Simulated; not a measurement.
**Fe3C: which magnetic order is lowest**

Aim: find out whether Fe3C carries moments, and which collinear order costs least.

Calculated with an electronic-structure code; PBEsol; plane-wave spin-polarised DFT, collinear, default PAW files, self-consistent single point.

Most raw output is cut from this account.

In doubt: couplings from runs with rigid moments are approximate, which bears on exchange couplings and what follows from them.

**1. Starting point**

It takes space group P6_322 (No. 182, hexagonal). Conventional cell: a = 4.662 Å, b = 4.662 Å, c = 4.318 Å, α = 90.00°, β = 90.00°, γ = 120.00°. Fe has 2 C at 1.93 Å nearest. Nearest to C lie 6 Fe at 1.93 Å. Farther neighbours are not listed.

**2. Run 1 (ferro ++++++)**

The first start has every moment pointing the same way.

Contents of input.yaml:

```yaml
crystal:
  lattice:
    - [4.6619346717, 0.0, 0.0]
    - [-2.3309673359, 4.0373538565, 0.0]
    - [0.0, 0.0, 4.31826627]
  atoms:
    - { symbol: Fe, position: [0.0, 0.68382525, 0.5], spin: 2.8 }
    - { symbol: Fe, position: [0.0, 0.31617475, 0.0], spin: 2.8 }
    - { symbol: Fe, position: [0.68382525, 0.68382525, 0.0], spin: 2.8 }
    - { symbol: Fe, position: [0.68382525, 0.0, 0.5], spin: 2.8 }
    - { symbol: Fe, position: [0.31617475, 0.31617475, 0.5], spin: 2.8 }
    - { symbol: Fe, position: [0.31617475, 0.0, 0.0], spin: 2.8 }
    - { symbol: C, position: [0.66666667, 0.33333333, 0.75] }
    - { symbol: C, position: [0.33333333, 0.66666667, 0.25] }
magnetization:
  spin_polarized: true
kpoints:
  mp_grid: { grid: [12, 12, 10] }
hamiltonian:
  xc: pbesol
scf:
  occupations: { method: fermi_dirac, width: 0.15 }
  lower_state_search: "off"
checkpoint:
  write: ground.run
  compress: false
  write_wavefunctions: false
  write_every: 100000
```

Command:

```sh
$ dft run input.yaml --threads 4 --pin off --max-ram 8192MiB --backend cpu --events-out ev --progress --plain --runs-dir out
```

It took 47 s on 4 threads of Arm Neoverse V2, shared host; peak memory 1.1 GiB.

Site moment by atom:

```csv
atom,site moment (μB)
Fe1,1.83
Fe2,1.83
Fe3,1.83
Fe4,1.83
Fe5,1.83
Fe6,1.83
C7,-0.12
C8,-0.12
```

The run ends ferromagnetic, with moments up to 1.83 μB.

**3. Order 2, typed as antiferro +−++−−**

Opposed moments come next; the k mesh has the same density, so that energies compare.

input.yaml, the sections that differ from step 2:

```yaml
crystal:
  lattice:
    - [4.6619346717, 0.0, 0.0]
    - [-2.3309673359, 4.0373538565, 0.0]
    - [0.0, 0.0, 4.31826627]
  atoms:
    - { symbol: Fe, position: [0.0, 0.68382525, 0.5], spin: 2.8 }
    - { symbol: Fe, position: [0.0, 0.31617475, 0.0], spin: -2.8 }
    - { symbol: Fe, position: [0.68382525, 0.68382525, 0.0], spin: 2.8 }
    - { symbol: Fe, position: [0.68382525, 0.0, 0.5], spin: 2.8 }
    - { symbol: Fe, position: [0.31617475, 0.31617475, 0.5], spin: -2.8 }
    - { symbol: Fe, position: [0.31617475, 0.0, 0.0], spin: -2.8 }
    - { symbol: C, position: [0.66666667, 0.33333333, 0.75] }
    - { symbol: C, position: [0.33333333, 0.66666667, 0.25] }
# magnetization, kpoints, hamiltonian, scf, checkpoint: as in step 2
```

Wall time 4.2 min (4 threads); peak memory 3.1 GiB; 16 min of CPU time.

Site moment by atom:

```csv
atom,site moment (μB)
Fe1,1.42
Fe2,-1.42
Fe3,1.71
Fe4,1.42
Fe5,-1.71
Fe6,-1.42
C7,0.00
C8,0.00
```

The run ends antiferromagnetic, with moments up to 1.71 μB, 90.9 meV an atom above the first run in free energy.

**4. Start 3: antiferro +−−++−**

The density is converged from the given moments; the state reached depends on that start.

input.yaml, the sections that differ from step 3:

```yaml
crystal:
  lattice:
    - [4.6619346717, 0.0, 0.0]
    - [-2.3309673359, 4.0373538565, 0.0]
    - [0.0, 0.0, 4.31826627]
  atoms:
    - { symbol: Fe, position: [0.0, 0.68382525, 0.5], spin: 2.8 }
    - { symbol: Fe, position: [0.0, 0.31617475, 0.0], spin: -2.8 }
    - { symbol: Fe, position: [0.68382525, 0.68382525, 0.0], spin: -2.8 }
    - { symbol: Fe, position: [0.68382525, 0.0, 0.5], spin: 2.8 }
    - { symbol: Fe, position: [0.31617475, 0.31617475, 0.5], spin: 2.8 }
    - { symbol: Fe, position: [0.31617475, 0.0, 0.0], spin: -2.8 }
    - { symbol: C, position: [0.66666667, 0.33333333, 0.75] }
    - { symbol: C, position: [0.33333333, 0.66666667, 0.25] }
# magnetization, kpoints, hamiltonian, scf, checkpoint: as in step 3
```

It took 80 s on 4 threads; peak memory 1.5 GiB; 5.2 min of CPU time.

Site moment by atom:

```csv
atom,site moment (μB)
Fe1,1.39
Fe2,-1.39
Fe3,-1.39
Fe4,1.39
Fe5,1.39
Fe6,-1.39
C7,0.00
C8,0.00
```

The run ends antiferromagnetic, with moments up to 1.39 μB, 128 meV an atom above the first run in free energy.

**5. Start 4: antiferro q=(0,1/2,1/2) +−+−+−+−−++−**

Wavevectors q are in fractions of the reciprocal vectors of the first cell as typed.

This order needs a doubled cell of 16 atoms.

Contents of input.yaml:

```yaml
crystal:
  lattice:
    - [4.6619346717, 0.0, 0.0]
    - [-4.6619346718, 8.074707713, 0.0]
    - [-2.3309673359, 4.0373538565, 4.31826627]
  atoms:
    - { symbol: Fe, position: [0.0, 0.091912625, 0.5], spin: 2.8 }
    - { symbol: Fe, position: [0.0, 0.591912625, 0.5], spin: -2.8 }
    - { symbol: Fe, position: [0.0, 0.158087375, 0.0], spin: 2.8 }
    - { symbol: Fe, position: [0.0, 0.658087375, 0.0], spin: -2.8 }
    - { symbol: Fe, position: [0.68382525, 0.341912625, 0.0], spin: 2.8 }
    - { symbol: Fe, position: [0.68382525, 0.841912625, 0.0], spin: -2.8 }
    - { symbol: Fe, position: [0.68382525, 0.75, 0.5], spin: 2.8 }
    - { symbol: Fe, position: [0.68382525, 0.25, 0.5], spin: -2.8 }
    - { symbol: Fe, position: [0.31617475, 0.908087375, 0.5], spin: -2.8 }
    - { symbol: Fe, position: [0.31617475, 0.408087375, 0.5], spin: 2.8 }
    - { symbol: Fe, position: [0.31617475, 0.0, 0.0], spin: 2.8 }
    - { symbol: Fe, position: [0.31617475, 0.5, 0.0], spin: -2.8 }
    - { symbol: C, position: [0.66666667, 0.791666665, 0.75] }
    - { symbol: C, position: [0.66666667, 0.291666665, 0.75] }
    - { symbol: C, position: [0.33333333, 0.208333335, 0.25] }
    - { symbol: C, position: [0.33333333, 0.708333335, 0.25] }
magnetization:
  spin_polarized: true
kpoints:
  mp_grid: { grid: [11, 8, 10] }
hamiltonian:
  xc: pbesol
scf:
  occupations: { method: fermi_dirac, width: 0.15 }
  lower_state_search: "off"
checkpoint:
  write: ground.run
  compress: false
  write_wavefunctions: false
  write_every: 100000
```

The job ended after 5 min (4 threads; peak memory 7.3 GiB).

Residual by cycle:

cycle, log10 residual and a bar from the least value:
```
        1        0.9 ##############################
        2        0.4 ########################
        3        0.7 ###########################
        4       -0.5 ##############
        5       -0.5 ##############
        6       -1.0 #########
        7       -1.8
```

The run was cut off at its time limit.

After 7 cycles the residual stands at 0.018.

The program's message: “Error: SIGTERM received: cancelled by the caller after 7 completed SCF iterations”

**6. Start 5: antiferro q=(0,1/2,0) +−+−+−+−+−−+**

The cell is doubled to 16 atoms to hold this order.

Contents of input.yaml:

```yaml
crystal:
  lattice:
    - [4.6619346717, 0.0, 0.0]
    - [-4.6619346718, 8.074707713, 0.0]
    - [0.0, 0.0, 4.31826627]
  atoms:
    - { symbol: Fe, position: [0.0, 0.341912625, 0.5], spin: 2.8 }
    - { symbol: Fe, position: [0.0, 0.841912625, 0.5], spin: -2.8 }
    - { symbol: Fe, position: [0.0, 0.158087375, 0.0], spin: 2.8 }
    - { symbol: Fe, position: [0.0, 0.658087375, 0.0], spin: -2.8 }
    - { symbol: Fe, position: [0.68382525, 0.341912625, 0.0], spin: 2.8 }
    - { symbol: Fe, position: [0.68382525, 0.841912625, 0.0], spin: -2.8 }
    - { symbol: Fe, position: [0.68382525, 0.0, 0.5], spin: 2.8 }
    - { symbol: Fe, position: [0.68382525, 0.5, 0.5], spin: -2.8 }
    - { symbol: Fe, position: [0.31617475, 0.158087375, 0.5], spin: 2.8 }
    - { symbol: Fe, position: [0.31617475, 0.658087375, 0.5], spin: -2.8 }
    - { symbol: Fe, position: [0.31617475, 0.0, 0.0], spin: -2.8 }
    - { symbol: Fe, position: [0.31617475, 0.5, 0.0], spin: 2.8 }
    - { symbol: C, position: [0.66666667, 0.166666665, 0.75] }
    - { symbol: C, position: [0.66666667, 0.666666665, 0.75] }
    - { symbol: C, position: [0.33333333, 0.333333335, 0.25] }
    - { symbol: C, position: [0.33333333, 0.833333335, 0.25] }
magnetization:
  spin_polarized: true
kpoints:
  mp_grid: { grid: [12, 6, 10] }
hamiltonian:
  xc: pbesol
scf:
  occupations: { method: fermi_dirac, width: 0.15 }
  lower_state_search: "off"
checkpoint:
  write: ground.run
  compress: false
  write_wavefunctions: false
  write_every: 100000
```

Wall time 4.9 min (4 threads); peak memory 5.3 GiB.

Residual by cycle:

cycle, log10 residual and a bar from the least value:
```
        1        0.9 ##############################
        3        0.0 ##########################
        5       -1.1 #####################
        7       -2.1 #################
        9       -2.5 ###############
       11       -3.2 ############
       14       -1.5 ###################
       16       -1.9 ##################
       18       -3.4 ###########
       20       -5.2 ###
       22       -5.2 ###
       24       -5.9
```

The run was cut off at its time limit.

After 24 cycles the residual stands at 1.2e-6.

The program's message: “Error: SIGTERM received: cancelled by the caller after 24 completed SCF iterations”

**7. Ranking**

Lowest of the starts tried; no proof of the ground state. Ranking, by row:

```csv
typed order,final state,order kept,energy over the lowest (meV an atom),energy (meV a magnetic atom),largest moment (μB),net moment (μB a cell),atoms
ferro ++++++,ferromagnetic,yes,0,0,1.832,11.44,8
antiferro +-++--,antiferromagnetic,yes,90.88,121.2,1.712,0,8
antiferro +--++-,antiferromagnetic,yes,128.5,171.3,1.386,0.001,8
```

**8. Do the couplings give these energies?**

Couplings from a run on the lowest state (rigid moments), the nearest shells, then any above a tenth of the largest J:

```csv
pair,distance (Å),mean J (meV),range within the shell (meV)
Fe–Fe,2.55,11.2,0
Fe–Fe,2.61,10.9,19
Fe–Fe,2.76,6.67,1.8
Fe–Fe,3.65,0.992,0
Fe–Fe,3.85,2.48,4.3
Fe–Fe,4.32,0.778,0
Fe–Fe,4.62,0.465,0
Fe–Fe,4.66,1.11,2.5
Fe–Fe,5.32,-2.59,0
```

With E = −Σ J e·e over ordered pairs, summed pair by pair out to 5.95 Å, the orders cost (meV a magnetic atom):

```csv
typed order,self-consistent,from the couplings
ferro ++++++,0.0,0.0
antiferro +-++--,121.2,124.4
antiferro +--++-,171.3,177.4
```

**9. Outcome**

| Item | Value |
| --- | --- |
| lowest state found | ferromagnetic (typed ferro ++++++) |
| largest site moment in that state | 1.83 μB |
| net moment a cell in that state | 11.4 μB |
| next state | antiferromagnetic, 121 meV a magnetic atom higher |

What this shows: Of the runs that finished, the ferromagnetic state from the start «ferro ++++++» lies lowest, with moments up to 1.83 μB, 121 meV a magnetic atom below the next, an antiferromagnetic state. The couplings rank the orders as the self-consistent runs do; the largest miss is 6.11 meV, on an order at 171 meV. Not in the ranking, since the run did not finish: «antiferro q=(0,1/2,1/2) +−+−+−+−−++−» and «antiferro q=(0,1/2,0) +−+−+−+−+−−+». These are free energies at a smearing of 0.15 eV; extrapolated to zero width the step to the next state is 145 meV a magnetic atom.

What this leaves open: Only free energies at a smearing of 0.15 eV are compared; with states at the Fermi level the differences shift at zero width. Only 3 distinct end states were reached, which is no proof of the ground state: further patterns and wavevectors are not in the ranking. The cell is a computed entry of a database, at its computed volume; whether it is the phase that this substance takes at low temperature was not checked, so the results belong to this structure alone. The program's own search for lower states was off in the run that this rests on.

[Logs and program files are shortened in this print: banners, set-up blocks, solver, clock and traceback lines can be left out without a mark of their own.]

[Logs are printed without paths, hosts, clocks, repeated set-up lines and the standing remarks that a program may print on its own settings, such as how far it seeks lower states.]

[Hosts, paths, dates, database ids (printed as entryN), source tags and the programs' standing remarks are cut or masked in the printed files.]

[Where a cell is said to come from a database of computed structures, the database is the Materials Project.]
